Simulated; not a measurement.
# Quasiparticle gap of Bi2Te2Se (R-3m)

Wanted: the gap of Bi2Te2Se (R-3m) with a many-body correction, and the time that it takes.

Calculated with an electronic-structure code; LDA, then G0W0 on it, plane waves, PAW.

**What was measured.**

- Gap 285 meV: optical gap from Tauc-Lorentz fit to transmission; infrared transmission; 295 K; bulk crystal (cleaved flakes of floating-zone crystal, about 0.8-9 um thick) (“Optical properties of Bi2Te2Se at ambient and high pressure”, 2012, arxiv:1209.3593).

- Gap 300 meV: optical gap edge estimated from in-plane optical conductivity; infrared reflectance with Kramers-Kronig analysis; 295 K; bulk crystal (freshly cleaved floating-zone single crystal) (“Optical properties of Bi2Te2Se at ambient and high pressure”, 2012, arxiv:1209.3593).

- Gap 0.26 eV: direct optical gap at x=1, from extrapolated squared Kubelka-Munk function; diffuse reflectance FT-IR; 300 K; powder (finely ground melt-grown ingot, not fully ordered on the chalcogen sites) (“Two Band Model Interpretation of the p to n Transition in Ternary Tetradymite Topological Insulators”, 2015, arxiv:1506.05524).

## (1) Set-up

It takes space group R-3m (No. 166, trigonal). Conventional cell: a = 4.322 Å, b = 4.322 Å, c = 31.757 Å, α = 90.00°, β = 90.00°, γ = 120.00°. Nearest to Bi lie 3 Te at 3.05 Å and 3 Se at 3.11 Å. Te has 3 Bi at 3.05 Å nearest. Nearest to Se lie 6 Bi at 3.11 Å. Farther neighbours and most contacts between anions are not listed.

Coordinates:

```cif
data_structure
_symmetry_space_group_name_H-M 'P 1'
_symmetry_Int_Tables_number 1
_cell_length_a 10.8757
_cell_length_b 10.8757
_cell_length_c 10.8757
_cell_angle_alpha 22.922
_cell_angle_beta 22.922
_cell_angle_gamma 22.922
_cell_volume 171.24
loop_
_atom_site_label
_atom_site_type_symbol
_atom_site_fract_x
_atom_site_fract_y
_atom_site_fract_z
_atom_site_occupancy
Bi1 Bi 0.60828 0.60828 0.60828 1
Bi2 Bi 0.39172 0.39172 0.39172 1
Te3 Te 0.21960 0.21960 0.21960 1
Te4 Te 0.78040 0.78040 0.78040 1
Se5 Se 0.00000 0.00000 0.00000 1
```

The cell and positions are those that the Materials Project relaxed with its own functionals (PBE, PBE+U or r2SCAN), kept fixed. At the settings of the band run the largest force is still 0.14 eV/Å. Spin-orbit coupling is left out unless a step names it. The default PAW set here is soft_2. Its files were made with PBE.

## (2) The LDA band structure

Levels along a band path and on the mesh show where this functional puts the band edges.

This step: DFT, LDA, plane waves, PAW.

Input file input.yaml:

```yaml
crystal:
  lattice:
    - [2.1609687617, 1.2476358963, 10.5855712543]
    - [-2.1609687617, 1.2476358963, 10.5855712543]
    - [0.0, -2.4952717926, 10.5855712543]
  atoms:
    - { symbol: Bi, position: [0.60827876, 0.60827876, 0.60827876] }
    - { symbol: Bi, position: [0.39172124, 0.39172124, 0.39172124] }
    - { symbol: Te, position: [0.21959513, 0.21959513, 0.21959513] }
    - { symbol: Te, position: [0.78040487, 0.78040487, 0.78040487] }
    - { symbol: Se, position: [0.0, 0.0, 0.0] }
kpoints:
  mp_grid: { grid: [6, 6, 6] }
  band_path:
    path:
      - [[0.0, 0.0, 0.0], [0.5, 0.5, 0.5], [0.82407238, 0.17592762, 0.5]]
      - [[0.5, -0.17592762, 0.17592762], [0.5, 0.0, 0.0], [0.0, 0.0, 0.0], [0.33796381, -0.33796381, 0.0]]
      - [[0.66203619, 0.0, 0.33796381], [0.5, 0.0, 0.5], [0.0, 0.0, 0.0]]
    npoints: 10
hamiltonian:
  xc: lda
scf:
  occupations: { method: fermi_dirac, width: 0.02 }
  n_extra_bands: 5
output:
  eigenvalues: true
  forces: true
  stress: true
  write_density: true
  write_potential: true
  elf: true
  volumetric_format: npy
```

Run with:

```sh
$ dft run input.yaml --threads 3 --pin off --max-ram 92160MiB --backend cuda --events-out ev --progress --plain --runs-dir out --devices 1 --max-vram 13GiB  # rebuilt from the run's record
```

Numbers of over 12 decimals in the logs are rounded to 6 here.

Log:

```text
basis.fft_grid_basis auto: the FFT boxes are laid along the combinations [[1, -1, 0], [0, 1, 0], [0, -1, 1]] of the cell's own vectors, 4.322, 10.876 and 4.322 Å long. The dense box has 30×75×30 points. Along the cell's own vectors, as sized, it would have 75×75×75, 6.25 times as many. Of the 12 symmetry operations that the crystal satisfies within crystal.symmetry.tolerance (time reversal apart; of a slab, those tha [...]
scf.n_extra_bands = 5 over 39 filled bands (N_el = 78.0): the run solves 44 bands
GPUs: using 1 of 1 available (devices: 1).
Engine: dft, x86_64-unknown-linux-gnu
Pseudopotentials: kind: paw
Pseudopotential: Bi, paw, valence charge 15, recommended cutoff 420 eV (normal), Bi.paw
Pseudopotential: Te, paw, valence charge 16, recommended cutoff 420 eV (normal), Te.paw
Pseudopotential: Se, paw, valence charge 16, recommended cutoff 420 eV (normal), Se.paw
Functional definition: SPW92
  exchange = slater_x
  correlation = pw_c
device memory: the entry about to start is reckoned to put 2.9 GiB on a device that reports 68.2 GiB free (of which the cap on the GPU budget leaves the run 13.0 GiB)
GPU FFT provider: cuFFT
GPU libraries: cuBLAS 13.8.2, cuFFT 12.4.0, cuSOLVER 12.3.4
Crystal: 5 atoms, lattice volume = 171.239 Å³
Basis set: ecut = 420 eV, 3335 PW (Γ), FFT grids on a1−a2, a2, −a2+a3
Bands: 44, of which v1, the nominal top of the filled ones, is band 39 counted from 1 (38 counted from 0)
Symmetry: 12 space group operations
Space group: R-3m (ITA 166), of the structure as read, at distance tolerance 5.6e-5 Å
k-points: 32 of 216
Non-local potential: Bi, projectors of the file, l = 0: 2, l = 1: 2, l = 2: 2, l = 3: 2
Non-local potential: Te, projectors of the file, l = 0: 2, l = 1: 2, l = 2: 2, l = 3: 2
Non-local potential: Se, projectors of the file, l = 0: 2, l = 1: 2, l = 2: 3, l = 3: 1
PAW form: soft (Blöchl's): semilocal exchange-correlation on the pseudo side does not see the compensation charge
PAW frozen core: Bi, regenerated for the run's functional, and the local potential with it (the file was generated under x = pbe(κ = 0.804, μ = 0.219515), c = pbe(β = 0.066725))
PAW frozen core: Te, regenerated for the run's functional, and the local potential with it (the file was generated under x = pbe(κ = 0.804, μ = 0.219515), c = pbe(β = 0.066725))
PAW frozen core: Se, regenerated for the run's functional, and the local potential with it (the file was generated under x = pbe(κ = 0.804, μ = 0.219515), c = pbe(β = 0.066725))
PAW one-centre angular grid: Bi, 590 points (default); XC on 64 Gauss nodes
PAW one-centre angular grid: Te, 590 points (default); XC on 64 Gauss nodes
PAW one-centre angular grid: Se, 590 points (default); XC on 64 Gauss nodes
Initial density: superposition of atomic densities (neutral atoms: chi_scale 0, normalization atom), corrected by the library's trained network
Initial wavefunctions: pseudopotential atomic-orbital guess
GPU buffer pool allocated for 67500 grid points (all kernels)
GPU transforms: local potential and band sums: pruned to the plane-wave sphere, on 30×75×30
Functional: x = slater, c = lda
SCF iter   1: F=—  HF=-43210.647360 eV  |F-HF|=—  |Δ(HF+E_count)|=         —  Δρ=4.01e-3  dr2=3.21e-2  ethr=1.77e-3  ⟨swp⟩=8.0  Hψ=5969  notcnv=0
preconditioner: auto → Resta (q_TF=auto, 2.393 Å⁻¹)  ε∞=4.8  [insulator: Δε(μ)=0.340 eV  Ē_g=7.696 eV  σ=0.020 eV  W_gap=1.00  n_scr=44 (ndim 8)  ℏωp=15.0 eV  f_vac=0.050  D(μ)=0.00/eV (n_scr^D=0)  ε∞_Penn≈4.8]
SCF iter   2: F=—  HF=-43210.640360 eV  |F-HF|=—  |Δ(HF+E_count)|=   7.00e-3  Δρ=2.06e-3  dr2=5.37e-3  ethr=4.12e-5  ⟨swp⟩=3.0  Hψ=2045  notcnv=0
SCF iter   3: F=—  HF=-43210.639648 eV  |F-HF|=—  |Δ(HF+E_count)|=   7.12e-4  Δρ=9.86e-4  dr2=1.47e-3  ethr=6.89e-6  ⟨swp⟩=2.0  Hψ=1647  notcnv=0
SCF iter   4: F=—  HF=-43210.639559 eV  |F-HF|=—  |Δ(HF+E_count)|=   8.94e-5  Δρ=1.85e-4  dr2=1.25e-4  ethr=1.89e-6  ⟨swp⟩=2.0  Hψ=2652  notcnv=0
SCF iter   5: F=—  HF=-43210.639269 eV  |F-HF|=—  |Δ(HF+E_count)|=   2.90e-4  Δρ=6.02e-5  dr2=9.67e-6  ethr=1.60e-7  ⟨swp⟩=2.0  Hψ=2656  notcnv=0
SCF iter   6: F=—  HF=-43210.639502 eV  |F-HF|=—  |Δ(HF+E_count)|=   2.34e-4  Δρ=2.06e-5  dr2=1.14e-6  ethr=1.24e-8  ⟨swp⟩=2.0  Hψ=2657  notcnv=0
SCF iter   7: F=—  HF=-43210.639503 eV  |F-HF|=—  |Δ(HF+E_count)|=   3.64e-7  Δρ=5.01e-6  dr2=1.03e-7  ethr=1.47e-9  ⟨swp⟩=2.0  Hψ=1622  notcnv=0
SCF iter   8: F=-43210.639503 eV  HF=-43210.639503 eV  |F-HF|=2.23e-9  |Δ(HF+E_count)|=   3.19e-8  Δρ=1.81e-6  dr2=6.81e-9  ethr=1.28e-10  ⟨swp⟩=13.7  Hψ=14397  notcnv=0
SCF 1 converged in 8 iterations: F = -43210.639503 eV  dr2 = 6.81e-9
  greatest PAW one-centre occupation: 1.000 electrons in one spin orbital (limit 2), on the Se atom at site 4 (counted from 0), in its partial waves of l = 2
device memory: the entry about to start is reckoned to put 2.8 GiB on a device that reports 69.0 GiB free (of which the cap on the GPU budget leaves the run 13.0 GiB)
NSCF: frozen V_eff on 73 k-points
SCF converged after 8 iterations
Free energy (F): -43210.639503 eV
Harris-Foulkes:  -43210.639503 eV  (|F-HF|=2.23e-9)
Internal energy: -43210.639502 eV  (E = F + TS)
E sigma→0 (E₀):  -43210.639503 eV
Entropy (-TS):   -0.000000 eV (-0.000 meV/atom)
Fermi energy:    7.830224 eV
--- Per-component energies (eV) ---
  E_band       = -1198.609843
  E_kinetic    = 1084.881206
  E_local      = -9075.458455  (includes V_loc(G=0)·N_el)
  E_nonlocal   = -68.467851
  E_hartree    = 4293.585682
  E_xc         = -652.256321
  E_vxc        = -597.170365  (∫ρ·V_xc dr)
  E_paw        = -31551.941262  (= ΣΔE_a)
  E_vpaw       = -1129.566057  (= ΣTr[D̂ρ^β])
  E_aug_tail   = -0.002027  (compensation charges beyond the density's cutoff)
  E_ewald      = -7244.545389
  E_core_change = 3.564915  (= ΣΔE_core)
  E_smearing   = -0.000000  (= −TS)
  E_closure    = 0.000000  (closes the sum)
  Σ components = -43210.639503   (vs F -43210.639503, Δ=0.00e0)
--- Forces (eV/Å), atoms counted from 1 ---
  atom   1  Bi     0.00000000    -0.00000000     0.02024195
  atom   2  Bi     0.00000000     0.00000000    -0.02024195
  atom   3  Te     0.00000000    -0.00000000     0.13598215
  atom   4  Te     0.00000000     0.00000000    -0.13598215
  atom   5  Se     0.00000000     0.00000000     0.00000000
  max |Σ_I F_I| component: 2.78e-17 eV/Å
--- Stress (GPa, compression-positive) ---
       -2.622999       0.000000       0.000000
        0.000000      -2.622999       0.000000
        0.000000       0.000000      -2.768435
  P = ⅓ Tr σ = -2.6715 GPa (-26.715 kbar)
--- Band table (eV; the first three rows and the last of 32) ---
  k-point 0: bands = [... 35 lower, 6.6438, 7.0582, 7.0582, 7.6448, 8.0143, 9.0050, 9.0050, 9.7985, ... 1 higher]
  k-point 1: bands = [... 35 lower, 6.7007, 6.7995, 6.9345, 7.1684, 8.9635, 9.5572, 9.5620, 10.0218, ... 1 higher]
  k-point 2: bands = [... 35 lower, 5.7461, 6.6033, 6.9019, 7.1311, 8.7666, 9.6941, 9.9900, 10.6216, ... 1 higher]
  k-point 31: bands = [... 35 lower, 6.7227, 6.9496, 6.9496, 7.0978, 8.4394, 9.1650, 9.1650, 9.6921, ... 1 higher]
```

It took 8.1 s on 1 × NVIDIA H100 80GB HBM3 (shared by 6 runs) with 3 threads of AMD EPYC 7R13 (Zen 3), shared host; peak memory 1 GiB.

This step gave:

- pressure: -2.671 GPa
- filled bands: 39
- gap: 0.3696 eV
- valence top at: Γ
- conduction bottom at: Γ
- least direct gap: 0.3696 eV

Over mesh and path the gap is 0.370 eV, direct, at k = Γ.

Electronic bands along the path, in eV, zero at the top of the highest nominally filled band:

| point | band 36 | band 37 | band 38 | band 39 | band 40 | band 41 | band 42 | band 43 |
| --- | --- | --- | --- | --- | --- | --- | --- | --- |
| Γ | -1.00 | -0.59 | -0.59 | 0.00 | 0.37 | 1.36 | 1.36 | 2.15 |
| halfway | -0.97 | -0.64 | -0.64 | -0.29 | 0.62 | 1.43 | 1.43 | 2.10 |
| T | -0.92 | -0.70 | -0.70 | -0.55 | 0.79 | 1.52 | 1.52 | 2.05 |
| halfway | -1.35 | -1.33 | -0.67 | -0.67 | 1.80 | 2.30 | 2.37 | 2.72 |
| H2 | -2.28 | -1.45 | -0.74 | -0.54 | 1.55 | 2.28 | 2.85 | 3.46 |
| jump to H0 | -2.28 | -1.45 | -0.74 | -0.54 | 1.55 | 2.28 | 2.85 | 3.46 |
| halfway | -2.10 | -1.51 | -1.33 | -0.81 | 2.27 | 2.39 | 2.89 | 3.16 |
| L | -2.15 | -1.60 | -0.79 | -0.52 | 1.03 | 1.97 | 2.84 | 3.08 |
| halfway | -1.48 | -0.89 | -0.71 | -0.37 | 1.12 | 2.07 | 2.23 | 2.71 |
| Γ | -1.00 | -0.59 | -0.59 | 0.00 | 0.37 | 1.36 | 1.36 | 2.15 |
| halfway | -1.85 | -0.72 | -0.51 | -0.34 | 1.49 | 1.68 | 2.13 | 3.03 |
| S0 | -2.45 | -1.42 | -0.81 | -0.53 | 1.56 | 2.52 | 2.59 | 3.66 |
| jump to S2 | -2.45 | -1.42 | -0.81 | -0.53 | 1.56 | 2.52 | 2.59 | 3.66 |
| halfway | -2.38 | -0.93 | -0.65 | -0.42 | 1.51 | 1.60 | 2.10 | 3.63 |
| F | -1.78 | -1.35 | -1.02 | -0.92 | 1.58 | 1.72 | 2.39 | 2.95 |
| halfway | -1.51 | -1.20 | -0.82 | -0.55 | 1.52 | 2.16 | 2.39 | 2.69 |
| Γ | -1.00 | -0.59 | -0.59 | 0.00 | 0.37 | 1.36 | 1.36 | 2.15 |

Valence density in the ac plane of the conventional cell at fractional y = 0.000, with atoms of Bi and Te and Se within 0.2 Å of it. It is the smooth field of the valence electrons, not physical close to the nuclei.

Ten steps, logarithmic in the rise over the least value, from '0' (0 e/Å³) to '9' (12 e/Å³), each cell a mean:
```
86421111112358
00001122211000
00001222211000
00000011000000
65321000001246
98532110112468
11111122111111
00001122111000
54321111111234
87632110112468
21111122211112
00000011100000
00000111100000
32211122211123
87632100112478
43211111111123
00001122110000
21111122111112
98532100112479
54211000001234
00000111100000
00001222211000
00011122211000
97421100112369
```
Columns run along a (4.3 Å), rows up along c (31.8 Å), edges of the conventional cell, whose origin can differ from the input's. Atoms in or near the plane, at fractional coordinates: Bi at (0.00, 0.61), Bi at (0.00, 0.39), Te at (0.00, 0.22), Te at (0.00, 0.78), Se at (0.00, 0.00).

ELF in the ac plane of the conventional cell at fractional y = 0.000, with atoms of Bi and Te and Se within 0.2 Å of it. It is the smooth field of the valence electrons, not physical close to the nuclei.

Values, 24 rows by 14 columns, each cell a mean:
```
0.59 0.65 0.67 0.56 0.39 0.23 0.18 0.17 0.19 0.30 0.47 0.62 0.68 0.62
0.14 0.13 0.12 0.16 0.25 0.34 0.38 0.39 0.36 0.30 0.20 0.13 0.12 0.13
0.03 0.05 0.14 0.31 0.48 0.59 0.63 0.64 0.62 0.56 0.41 0.22 0.08 0.03
0.14 0.12 0.11 0.15 0.24 0.36 0.43 0.45 0.40 0.31 0.19 0.12 0.11 0.13
0.49 0.53 0.58 0.56 0.45 0.24 0.08 0.05 0.13 0.34 0.51 0.58 0.56 0.50
0.17 0.25 0.43 0.56 0.57 0.39 0.20 0.16 0.27 0.49 0.59 0.52 0.35 0.19
0.32 0.31 0.29 0.27 0.26 0.28 0.31 0.31 0.30 0.27 0.26 0.28 0.30 0.32
0.04 0.05 0.08 0.16 0.29 0.40 0.46 0.47 0.44 0.35 0.22 0.11 0.06 0.04
0.34 0.34 0.32 0.28 0.29 0.35 0.42 0.44 0.39 0.31 0.27 0.29 0.33 0.34
0.22 0.26 0.39 0.39 0.32 0.25 0.22 0.21 0.23 0.28 0.36 0.41 0.34 0.22
0.20 0.21 0.24 0.35 0.50 0.59 0.61 0.60 0.60 0.55 0.43 0.30 0.22 0.20
0.02 0.03 0.06 0.15 0.25 0.33 0.38 0.38 0.36 0.30 0.21 0.11 0.05 0.02
0.03 0.04 0.09 0.19 0.31 0.41 0.45 0.46 0.44 0.37 0.26 0.13 0.06 0.03
0.25 0.25 0.27 0.36 0.47 0.55 0.58 0.58 0.58 0.53 0.42 0.31 0.26 0.25
0.21 0.25 0.40 0.40 0.31 0.22 0.18 0.17 0.19 0.26 0.36 0.42 0.34 0.21
0.31 0.30 0.27 0.26 0.30 0.40 0.49 0.51 0.45 0.35 0.27 0.26 0.29 0.31
0.03 0.04 0.07 0.14 0.25 0.36 0.41 0.43 0.39 0.31 0.21 0.11 0.05 0.04
0.37 0.37 0.36 0.33 0.30 0.29 0.30 0.31 0.30 0.29 0.31 0.34 0.36 0.37
0.12 0.21 0.42 0.57 0.59 0.40 0.19 0.14 0.27 0.51 0.60 0.51 0.32 0.15
0.54 0.56 0.56 0.51 0.38 0.19 0.07 0.05 0.11 0.28 0.45 0.54 0.57 0.55
0.08 0.07 0.09 0.17 0.30 0.43 0.51 0.53 0.48 0.37 0.24 0.12 0.08 0.08
0.03 0.05 0.13 0.29 0.46 0.57 0.61 0.61 0.59 0.52 0.39 0.21 0.09 0.04
0.21 0.19 0.16 0.17 0.23 0.31 0.36 0.37 0.34 0.28 0.20 0.16 0.17 0.20
0.54 0.64 0.71 0.63 0.44 0.24 0.15 0.14 0.18 0.33 0.53 0.68 0.70 0.58
```
Columns run along a (4.3 Å), rows up along c (31.8 Å), edges of the conventional cell, whose origin can differ from the input's. Atoms in or near the plane, at fractional coordinates: Bi at (0.00, 0.61), Bi at (0.00, 0.39), Te at (0.00, 0.22), Te at (0.00, 0.78), Se at (0.00, 0.00).

(Continued in part 2 of 3.)

[Paths, hosts, dates, memory and timing lines, banners, echoed tables and standing remarks are left out of the program output.]

[Logs are printed without paths, hosts, clocks, repeated set-up lines and the standing remarks that a program may print on its own settings, such as how far it seeks lower states.]

[Runs of the session that timed out or met a known fault of the program may be left out.]

[Cells called generated may have been cut or substituted from an entry of the Crystallography Open Database or the Materials Project.]

[Hosts, paths, dates, database ids (printed as entryN), source tags and the programs' standing remarks are cut or masked in the printed files.]

[Where an RPA ε∞ is given, it is that of the G0W0 mesh and is not shown converged in it. Names of k-points follow the symmetry that the program found, which can be lower than the space group named. Band edges on a path are those of the sampled points; other points can move an edge, and change direct to indirect where valleys lie close.]

[Hybrid gaps are those of their k-mesh and are not shown converged in it.]
